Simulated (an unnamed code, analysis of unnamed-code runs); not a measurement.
# Does V_K go to the (100) surface of KS?, part 2 of 2

How does the energy of V_K change with depth under the (100) face of KS? Model: a cell of 48 host atoms with 1 K taken out, a symmetric slab with vacuum.

unnamed code; plane-wave PAW DFT, PBEsol and HSE06; a slab with vacuum, neutral defects.

So far. Step 2 (The clean slab): On a dense mesh the slab's energy differs by under 1 meV an atom, so the sampling is kept; the layers are compared at one sampling, where most of this error should cancel, which was not tested. Step 3 (Does the supercell reconstruct?): Atoms end at most 0.02 Å from the small cell's positions, so the small cell's structure is at least a local minimum.

## (5) Energies and states

Level of this step: plane-wave PAW DFT, PBEsol, periodic cell with vacuum; single point of a neutral defect in a slab on the structure relaxed with PBEsol; PAW set soft_1 (unnamed code).

Single points on the relaxed structures give the energies, all at one sampling, and show where the defect's states lie.

layer1_M1.point.pbesol/input.yaml

```yaml
crystal:
  lattice:
    - [0.0, 11.69228, 0.0]
    - [-8.512544, 0.0, 0.0]
    - [0.0, 0.0, 26.0]
  atoms:
    - { symbol: K, position: [0.2490583, 0.38475629, 0.3624751] }
    - { symbol: K, position: [0.24895716, 0.92382551, 0.45935195] }
[... 6 atom lines left out ...]
    - { symbol: K, position: [0.01212392, 0.54975893, 0.63924224] }
[... 10 atom lines left out ...]
    - { symbol: S, position: [0.07585353, 0.75908019, 0.7293968] }
    - { symbol: S, position: [0.42192624, 0.75927021, 0.72933342] }
    - { symbol: S, position: [0.15842981, 0.23470081, 0.63724838] }
    - { symbol: S, position: [0.33942419, 0.23505712, 0.63725456] }
[... 9 atom lines left out ...]
    - { symbol: K, position: [0.48588083, 0.54989734, 0.6391927] }
[... 13 atom lines left out ...]
    - { symbol: S, position: [0.83992182, 0.26022759, 0.64597331] }
basis:
  ecutwfc: 420
  xc_grid: 2
hamiltonian:
  xc: pbesol
  pseudopotentials: { kind: paw, paw: { folder: soft_1 }, xc_functional: pbe }
kpoints:
  mp_grid: { grid: [2, 2, 1] }
magnetization:
  spin_polarized: true
  initial_magnetization: 1
  spin_locking: { lock_magnetization: hard }
scf:
  occupations: { method: fermi_dirac, width: 0.01 }
  max_iter: 80
output:
  forces: true
  eigenvalues: true
  eigenstates: { localisation: true }
  populations: true
checkpoint:
  write: "../layer1_M1.point.pbesol.run"
  compress: false
  write_wavefunctions: false
  write_every: 100000
```

Launch:

```console
dft run input.yaml --threads 32 --pin off --max-ram 84787MiB --backend cuda --events-out ev --progress --plain --runs-dir out --max-vram 78GiB
```

Log:

```text
[...]
Crystal: 47 atoms, lattice volume = 2587.807 Å³
Basis set: ecut = 420 eV, 50629 PW (Γ), exchange–correlation on 160×120×360 points (8 copies of the dense FFT grid, shifted against one another)
Bands: 223, of which v1, the nominal top of the filled ones, is band 176 counted from 1 (175 counted from 0)
[...]
k-points: 4
[...]
spin=Collinear: Resta preconditioning applied to the charge; magnetization (m = ρ↑ − ρ↓) channel mixes plain (no charge-response kernel on spin).
SCF iter   2: F=—  HF=-56149.098937 eV  |F-HF|=—  |Δ(HF+E_count)|=    8.11e0  Δρ=8.23e-3 (↑8.23e-3 ↓7.83e-3)  dr2=1.33e1  dr2_m=2.39e-2  M=1.000 μB ∫|m|=1.039 μB  β_m=0.50  ethr=3.10e-3  ⟨swp⟩=3.0  Hψ [...]
[...]
SCF iter  17: F=—  HF=-56145.599352 eV  |F-HF|=—  |Δ(HF+E_count)|=   1.31e-8  Δρ=7.26e-7 (↑1.47e-7 ↓7.26e-7)  dr2=6.29e-8  dr2_m=3.32e-9  M=1.000 μB ∫|m|=1.079 μB  β_m=0.41  ethr=4.21e-12  ⟨swp⟩=4.8   [...]
SCF iter  18: F=—  HF=-56145.599352 eV  |F-HF|=—  |Δ(HF+E_count)|=   1.28e-9  Δρ=4.72e-7 (↑1.41e-7 ↓4.72e-7)  dr2=2.68e-8  dr2_m=1.52e-9  M=1.000 μB ∫|m|=1.079 μB  β_m=0.33  ethr=4.21e-12  ⟨swp⟩=4.0   [...]
[...]
SCF 1 converged in 19 iterations: F = -56145.599352 eV  dr2 = 3.88e-10
[...]
SCF converged after 19 iterations
[...]
--- Löwdin populations: 47 sites ---
[...]
spilling = 0.008009 (of n_electrons = 351.000000)
[...]
```

Elapsed: 4.8 s, on 1 × NVIDIA GB200 with 32 threads of Arm Neoverse V2, shared host; peak memory 3 GiB.

From eigenstates.tsv, first k-point; energies on the run's zero. The participation number counts the atoms that a state is spread over, of 47; bands count from 0.

```csv
spin,band,energy (eV),occupation,participation,largest share on,share
down,169,0.341,1.00,5.9,S13,0.21
down,170,0.343,1.00,4.0,S22,0.35
down,171,0.373,1.00,5.7,S12,0.21
down,172,0.484,1.00,5.3,S20,0.23
down,173,0.561,1.00,6.0,S20,0.22
down,174,0.656,0.72,5.0,S12,0.22
down,175,0.779,0.00,4.9,S20,0.24
down,176,1.713,0.00,6.2,S40,0.20
down,177,1.752,0.00,13.0,S14,0.11
down,178,2.022,0.00,6.2,S46,0.22
down,179,2.071,0.00,11.0,S18,0.12
up,170,0.307,1.00,6.0,S13,0.20
up,171,0.325,1.00,4.8,S22,0.31
up,172,0.363,1.00,5.8,S12,0.21
up,173,0.432,1.00,6.9,S21,0.20
up,174,0.491,1.00,7.2,S20,0.19
up,175,0.615,1.00,5.0,S12,0.22
up,176,1.713,0.00,6.2,S40,0.20
up,177,1.750,0.00,13.1,S14,0.11
up,178,2.021,0.00,6.2,S46,0.22
up,179,2.069,0.00,11.1,S18,0.12
up,180,2.364,0.00,10.3,K26,0.15
```

The largest moments in the atoms' spheres: S21 0.10, S20 0.10, S45 0.10, S44 0.10, S37 0.01, S36 0.01 μB.

Against the clean slab and K (bcc):

```csv
layer,depth (Å),total moment (μB),formation energy (eV),against the deepest layer (eV)
1,0.00,1,1.97,-0.46
2,2.58,1,2.32,-0.10
3,4.58,1,2.42,0.00
```

## (6) The same structures under HSE06

HSE06 on the same structures tests whether the order of the layers belongs to the functional.

layer1_M1.point.hse06/input.yaml, as its differences from layer1_M1.point.pbesol/input.yaml of step 5:

```diff
@@ -23,4 +23,4 @@
 hamiltonian:
-  xc: pbesol
-  pseudopotentials: { kind: paw, paw: { folder: soft_1 }, xc_functional: pbe }
+  xc: hse06
+  pseudopotentials: { kind: paw, paw: { folder: soft_1 } }
 kpoints:
@@ -33,3 +33,3 @@
   occupations: { method: fermi_dirac, width: 0.01 }
-  max_iter: 80
+  max_iter: 100
 output:
@@ -40,3 +40,3 @@
 checkpoint:
-  write: "../layer1_M1.point.pbesol.run"
+  write: "../layer1_M1.point.hse06.run"
   compress: false
```

Log:

```text
[...]
Crystal: 47 atoms, lattice volume = 2587.807 Å³
Basis set: ecut = 420 eV, 50629 PW (Γ), exchange–correlation on 160×120×360 points (8 copies of the dense FFT grid, shifted against one another)
Bands: 223, of which v1, the nominal top of the filled ones, is band 176 counted from 1 (175 counted from 0)
[...]
k-points: 4
[...]
SCF iter   2: F=—  HF=-57059.694231 eV  |F-HF|=—  |Δ(HF+E_count)|=    1.02e1  Δρ=7.93e-3 (↑7.41e-3 ↓7.93e-3)  dr2=1.34e1  dr2_m=7.93e-2  M=1.000 μB ∫|m|=1.087 μB  β_m=0.39  ethr=1.04e-2  ⟨swp⟩=8.2  Hψ [...]
[...]
SCF iter  24: F=-57057.882714 eV  HF=-57057.882714 eV  |F-HF|=1.31e-10  |Δ(HF+E_count)|=  3.35e-10  Δρ=9.07e-8 (↑5.56e-8 ↓9.07e-8)  dr2=1.97e-10  dr2_m=1.12e-10  M=1.000 μB ∫|m|=1.089 μB  ethr=5.49e-1 [...]
SCF 1 converged in 24 iterations: F = -57057.882714 eV  dr2 = 1.97e-10
[...]
hybrid outer 1: dexx = +8.926e-2 eV, tail = 8.49e-4 eV
[...]
SCF 3 converged in 30 iterations: F = -57092.246823 eV  dr2 = 2.97e-10
[...]
SCF 4 converged in 5 iterations: F = -57092.246822 eV  dr2 = 4.03e-10
[...]
hybrid outer 3: dexx = +2.917e-9 eV, tail = 1.24e-9 eV, Δε = 5.28e-5 eV (about 1.41e-5 eV left of the loop's levels), ΔF = 1.69e-4 eV/Å (tail 1.26e-4)
[...]
--- Löwdin populations: 47 sites ---
[...]
spilling = 0.007099 (of n_electrons = 351.000000)
[...]
```

The job ended after 1.7 min (1 × NVIDIA GB200 with 32 threads; peak memory 6.3 GiB).

Against the clean slab; the energies still hold the atoms taken out or put in:

```csv
layer,depth (Å),total moment (μB),energy over the clean slab (eV),against the deepest layer (eV)
1,0.00,1,1540.88,-0.60
2,2.58,1,1541.23,-0.26
3,4.58,1,1541.48,0.00
```

The highest layer obtained now stands −0.60 eV from the deepest, against −0.46 eV before.

## (7) Results

- highest less deepest of the layers obtained (PBEsol): -0.46 eV
- layer of the lowest energy (PBEsol): 1
- highest less deepest of the layers obtained (HSE06): -0.60 eV
- layer of the lowest energy (HSE06): 1

What this shows: Under PBEsol V_K is 0.46 eV lower in layer 1 than in layer 3, 4.6 Å down, so it segregates to the surface. At 600 K the Boltzmann factor between the best layer and the deepest is about 6979 a site, entropy of vibration left out. The two deepest layers differ by 0.10 eV, so it has not levelled off: the slab is too thin, or the sites are unlike. The functionals give the same layer as lowest. The clean slab's gap at this sampling is 0.94 eV. Limits: neutral states alone; one site a layer, which need not be the same crystallographic site in every layer, at most four layers; one defect on one side of the slab, 8.5 Å from its images and with no dipole correction; the deepest layer of so thin a slab is not yet bulk, and the thickness was not varied; the in-plane lattice is the database's, not relaxed here; no adsorbates, no temperature.

[Logs are printed without paths, hosts, clocks, repeated set-up lines and the standing remarks that a program may print on its own settings, such as how far it seeks lower states.]

[Hosts, paths, dates, database ids (printed as entryN), source tags and the programs' standing remarks are cut or masked in the printed files.]

[Maps of the electrostatic potential energy from the unnamed code leave out the sawtooth potential of an applied field or a dipole correction, so their vacuum need not be flat.]
